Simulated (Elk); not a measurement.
**CaS (Oldhamite): convergence and level of theory in optics**

Aim: to see which settings the spectrum of CaS (Oldhamite) depends on, and what each costs. The cell comes from an older database entry, whose edges can differ from later determinations, mostly by under a per cent.

Calculated with Elk 11.2.3 (patched build); DFT, PBE, all-electron APW+lo, Dirac cores, scalar-relativistic bands, independent-particle optical response without local fields.

This is a report of a sequence of runs, with most program output left out.

The database entry behind the starting cell differs from later determinations by our own check (0.1 to 0.3 % short, probably kX units), so it need not match the best structure at ambient conditions.

### Step 1. Set-up

Symmetry: Fm-3m, No. 225, cubic system. The conventional cell has a = 5.686 Å, b = 5.686 Å, c = 5.686 Å, α = 90.00°, β = 90.00°, γ = 90.00°. Nearest to Ca lie 6 S at 2.84 Å. S has 6 Ca at 2.84 Å nearest. Farther neighbours and most contacts between anions are not listed.

### Step 2. Ground state

The self-consistent density comes first; it also tells whether there is a gap, which decides the occupations and the need for a Drude term.

This step: DFT, PBE, all-electron APW+lo, Dirac cores, scalar-relativistic bands, ground state (Elk 11.2.3 (patched build)).

Contents of elk.in:

```
tasks
  0
  120

xctype
  20

nempty
  14

lorbcnd
  .true.

rgkmax
  7.0

swidth
  0.0018375

maxscl
  100

epsengy
  1e-05

sppath
  './'

avec
  0.000000000000 5.372491372311 5.372491372311
  5.372491372311 0.000000000000 5.372491372311
  5.372491372311 5.372491372311 0.000000000000

atoms
  2
  'Ca.in'
  1
  0.000000000000 0.000000000000 0.000000000000   0.000 0.000 0.000
  'S.in'
  1
  0.500000000000 0.500000000000 0.500000000000   0.000 0.000 0.000

ngridk
  11 11 11
```

Command:

```
$ OMP_NUM_THREADS=4 elk
```

Wall time 11 s (4 threads of Arm Neoverse V1, shared host); peak memory 0.08 GiB.

This step gave:

```
total energy           : -1080 Ha
Fermi energy           : 4.522 eV
DOS at the Fermi level : 2.00e-9 states/eV/cell
gap on the k-mesh      : 2.427 eV
direct gap on the mesh : 3.223 eV
```

There is a gap, 2.43 eV on this mesh (points off the mesh can give less), so no carriers' term is needed.

### Step 3. Independent particles

The spectrum is a sum over vertical transitions between filled and empty bands at the fixed density, so many empty bands are needed.

This step: DFT, PBE, all-electron APW+lo, Dirac cores, scalar-relativistic bands, independent-particle optical response without local fields (Elk 11.2.3 (patched build)).

Edit elk.in of step 2 so:

```diff
@@ -1,4 +1,6 @@
 tasks
-  0
-  120
+  121
+
+optcomp
+  1 1
 
@@ -17,9 +19,7 @@
 swidth
-  0.0018375
+  0.0055124
 
-maxscl
-  100
-
-epsengy
-  1e-05
+wplot
+  400 100 0
+  0.0 0.80849
```

Command:

```
$ OMP_NUM_THREADS=4 elk
```

Elapsed: 1.7 s, on 4 threads; peak memory 0.03 GiB.

This step gave:

```
electronic dielectric constant ε∞, mean over x, y and z (by symmetry where fewer were run) : 5.169
main peak of Im epsilon, first axis                                                        : 6.060 eV
centre of weight of the strongest loss peak in the window                                  : 16.56 eV
```

The Im ε, E ∥ x has structure finer than the step of the table below, so its rows give means over 0.5 eV, whole bins alone (the curve runs from 0 to 21.9 eV). Peaks (eV: height): 5.34: 6.67, 6.05: 8.09, 6.93: 7.05, 7.76: 6.64.

Values under the direct gap are tails of Lorentzian lines. Im ε, E ∥ x against photon energy; means over each step:

```tsv
photon energy (eV)	Im ε, E ∥ x
0.5	0.0197
1.0	0.0422
1.5	0.0721
2.0	0.119
2.5	0.216
3.0	0.662
3.5	2.34
4.0	3.97
4.5	5.05
5.0	5.70
5.5	6.09
6.0	7.01
6.5	6.17
7.0	6.89
7.5	5.92
8.0	5.79
8.5	4.10
9.0	3.49
9.5	2.59
10.0	1.79
10.5	1.24
11.0	1.23
11.5	1.18
12.0	1.55
12.5	1.49
13.0	0.961
13.5	0.789
14.0	0.694
14.5	0.769
15.0	0.888
15.5	0.587
16.0	0.455
16.5	0.438
17.0	0.397
17.5	0.421
18.0	0.248
18.5	0.171
19.0	0.204
19.5	0.152
20.0	0.135
20.5	0.134
21.0	0.112
21.5	0.0999
```

### Step 4. RPA with local fields

The induced potential is part of this response.

This step: DFT, PBE, all-electron APW+lo, Dirac cores, scalar-relativistic bands, RPA, optical limit (Elk 11.2.3 (patched build)).

Edit elk.in of step 3 so:

```diff
@@ -1,3 +1,9 @@
 tasks
-  121
+  320
+
+fxctype
+  1
+
+gmaxrf
+  2.2
```

Command:

```
$ OMP_NUM_THREADS=4 elk
```

It took 4.2 min on 4 threads; peak memory 0.14 GiB.

This step gave:

* electronic dielectric constant ε∞, mean over x, y and z (by symmetry where fewer were run): 4.442
* main peak of Im epsilon, first axis: 6.095 eV
* centre of weight of the strongest loss peak in the window: 14.82 eV

The runs together. Im ε against photon energy; read off at these points:

```tsv
photon energy (eV)	base run	RPA with local fields
0.00	0	-
0.50	0.0195	0.0151
1.00	0.0419	0.0322
1.50	0.0714	0.0547
2.00	0.117	0.0893
2.50	0.209	0.158
3.00	0.563	0.416
3.50	2.40	1.72
4.00	4.09	2.94
4.50	5.12	3.83
5.00	5.72	4.51
5.34	6.67	5.16
5.50	6.14	4.95
6.00	7.82	5.80
6.11	7.93	6.17
6.50	5.64	4.56
6.93	7.05	5.24
7.00	7.03	5.32
7.15	6.94	5.51
7.50	5.55	4.36
7.76	6.62	5.27
8.00	5.71	5.02
8.50	4.06	3.85
9.00	3.56	3.70
9.50	2.59	2.57
10.00	1.69	2.26
10.50	1.19	1.33
11.00	1.20	1.34
11.50	1.14	1.09
12.00	1.62	1.19
12.50	1.57	1.45
13.00	0.928	1.13
13.50	0.788	0.848
14.00	0.718	0.725
14.50	0.762	0.505
15.00	0.964	0.676
15.50	0.600	0.709
16.00	0.443	0.462
16.50	0.416	0.572
17.00	0.382	0.506
17.50	0.445	0.567
18.00	0.232	0.734
18.50	0.158	0.518
19.00	0.206	0.450
19.50	0.140	0.445
20.00	0.138	0.364
20.50	0.139	0.337
21.00	0.110	0.329
21.50	0.102	0.284
```

ε∞ goes from 5.17 to 4.44, the main peak goes from 6.06 to 6.10 eV and the centre of weight of the strongest loss peak goes from 16.6 to 14.8 eV, at 20 times the base run's time with the bands' step included (this step alone took 4.2 min, against 1.7 s).

### Step 5. ALDA kernel

ALDA on top of RPA lets exchange and correlation respond too.

This step: DFT, PBE, all-electron APW+lo, Dirac cores, scalar-relativistic bands, linear-response TDDFT with the ALDA kernel, optical limit (Elk 11.2.3 (patched build)).

Edit elk.in of step 4 so:

```diff
@@ -4,3 +4,3 @@
 fxctype
-  1
+  3
```

Command:

```
$ OMP_NUM_THREADS=4 elk
```

The job ended after 4.3 min (4 threads; peak memory 0.14 GiB).

Read-outs, printed or worked out from the files:

* electronic dielectric constant ε∞, mean over x, y and z (by symmetry where fewer were run): 4.754
* main peak of Im epsilon, first axis: 6.066 eV
* centre of weight of the strongest loss peak in the window: 16.13 eV

The Im ε has structure finer than the step of the table below, so its rows give means over 0.5 eV, whole bins alone (the curve runs from 0.0550 to 21.9 eV). Peaks (eV: height): RPA with local fields 5.39: 5.21, 6.11: 6.18, 7.15: 5.51, 7.81: 5.35; ALDA kernel 5.39: 5.88, 6.05: 7.08, 7.15: 6.20, 7.76: 5.92.

The runs together. The Im ε by photon energy; means over each step:

```tsv
photon energy (eV)	RPA with local fields	ALDA kernel
0.5	0.0152	0.0171
1.0	0.0325	0.0366
1.5	0.0552	0.0622
2.0	0.0905	0.102
2.5	0.163	0.184
3.0	0.488	0.552
3.5	1.68	1.90
4.0	2.87	3.27
4.5	3.83	4.38
5.0	4.46	5.10
5.5	4.81	5.46
6.0	5.37	6.23
6.5	4.87	5.51
7.0	5.25	6.02
7.5	4.67	5.27
8.0	5.03	5.34
8.5	3.88	3.96
9.0	3.53	3.46
9.5	2.67	2.54
10.0	2.26	1.92
10.5	1.38	1.20
11.0	1.30	1.16
11.5	1.10	1.04
12.0	1.20	1.26
12.5	1.46	1.47
13.0	1.16	1.09
13.5	0.850	0.826
14.0	0.694	0.680
14.5	0.527	0.581
15.0	0.682	0.793
15.5	0.704	0.730
16.0	0.508	0.515
16.5	0.551	0.560
17.0	0.503	0.531
17.5	0.584	0.629
18.0	0.719	0.683
18.5	0.542	0.477
19.0	0.456	0.416
19.5	0.448	0.358
20.0	0.353	0.312
20.5	0.334	0.297
21.0	0.329	0.296
21.5	0.283	0.254
```

Against “RPA with local fields”: ε∞ goes from 4.44 to 4.75, the main peak goes from 6.10 to 6.07 eV and the centre of weight of the strongest loss peak goes from 14.8 to 16.1 eV, at about the same cost with the bands' step included (this step alone took 4.3 min, against 4.2 min).

### Step 6. The ladder

Times include the step that made the bands; memory is that of the last step alone.

Times are for 4 threads of Arm Neoverse V1, shared host. Results by setting:

```tsv
no.	run	electronic dielectric constant ε∞, mean over x, y and z (by symmetry where fewer were run)	centre of weight of the strongest loss peak in the window (eV)	main peak of Im epsilon, first axis (eV)	time	memory (GiB)
1	independent particles	5.169	16.56	6.060	13 s	0.03
2	RPA with local fields	4.442	14.82	6.095	4.3 min	0.14
3	ALDA kernel	4.754	16.13	6.066	4.5 min	0.14
```

### Step 7. Results

```yaml
electronic_dielectric_constant_eps_infinity_mean_over_x_y_and_z_by_symmetry_where_fewer_were_run_independent_particles: 5.17
main_peak_of_im_epsilon_first_axis: 6.06 eV
centre_of_weight_of_the_strongest_loss_peak_in_the_window_first_axis: 16.6 eV
```

In words: ε∞ moves most in “RPA with local fields” (-14 %) and “ALDA kernel, local fields included” (-8 %). On the mesh the gap is 2.43 eV and the least direct gap 3.22 eV, so on this mesh the band edges lie at different points. Across the runs of step 6 the electronic dielectric constant ε∞, mean over x, y and z (by symmetry where fewer were run) runs from 4.44 (RPA with local fields) to 5.17 (independent particles), while the wall time spans a factor of 21. In the base spectrum excitons and phonon-assisted transitions are missing, and so are local fields; PBE gaps are as a rule too small, which pulls the onset down and ε∞ up. The sum runs over mesh points, so small or evenly spaced maxima can still be ripples of the mesh.

[Machine, clock and banner lines and Python warnings are left out of the logs.]

[Logs are printed without paths, hosts, clocks, repeated set-up lines and the standing remarks that a program may print on its own settings, such as how far it seeks lower states.]

[Hosts, paths, dates, database ids (printed as entryN), source tags and the programs' standing remarks are cut or masked in the printed files.]
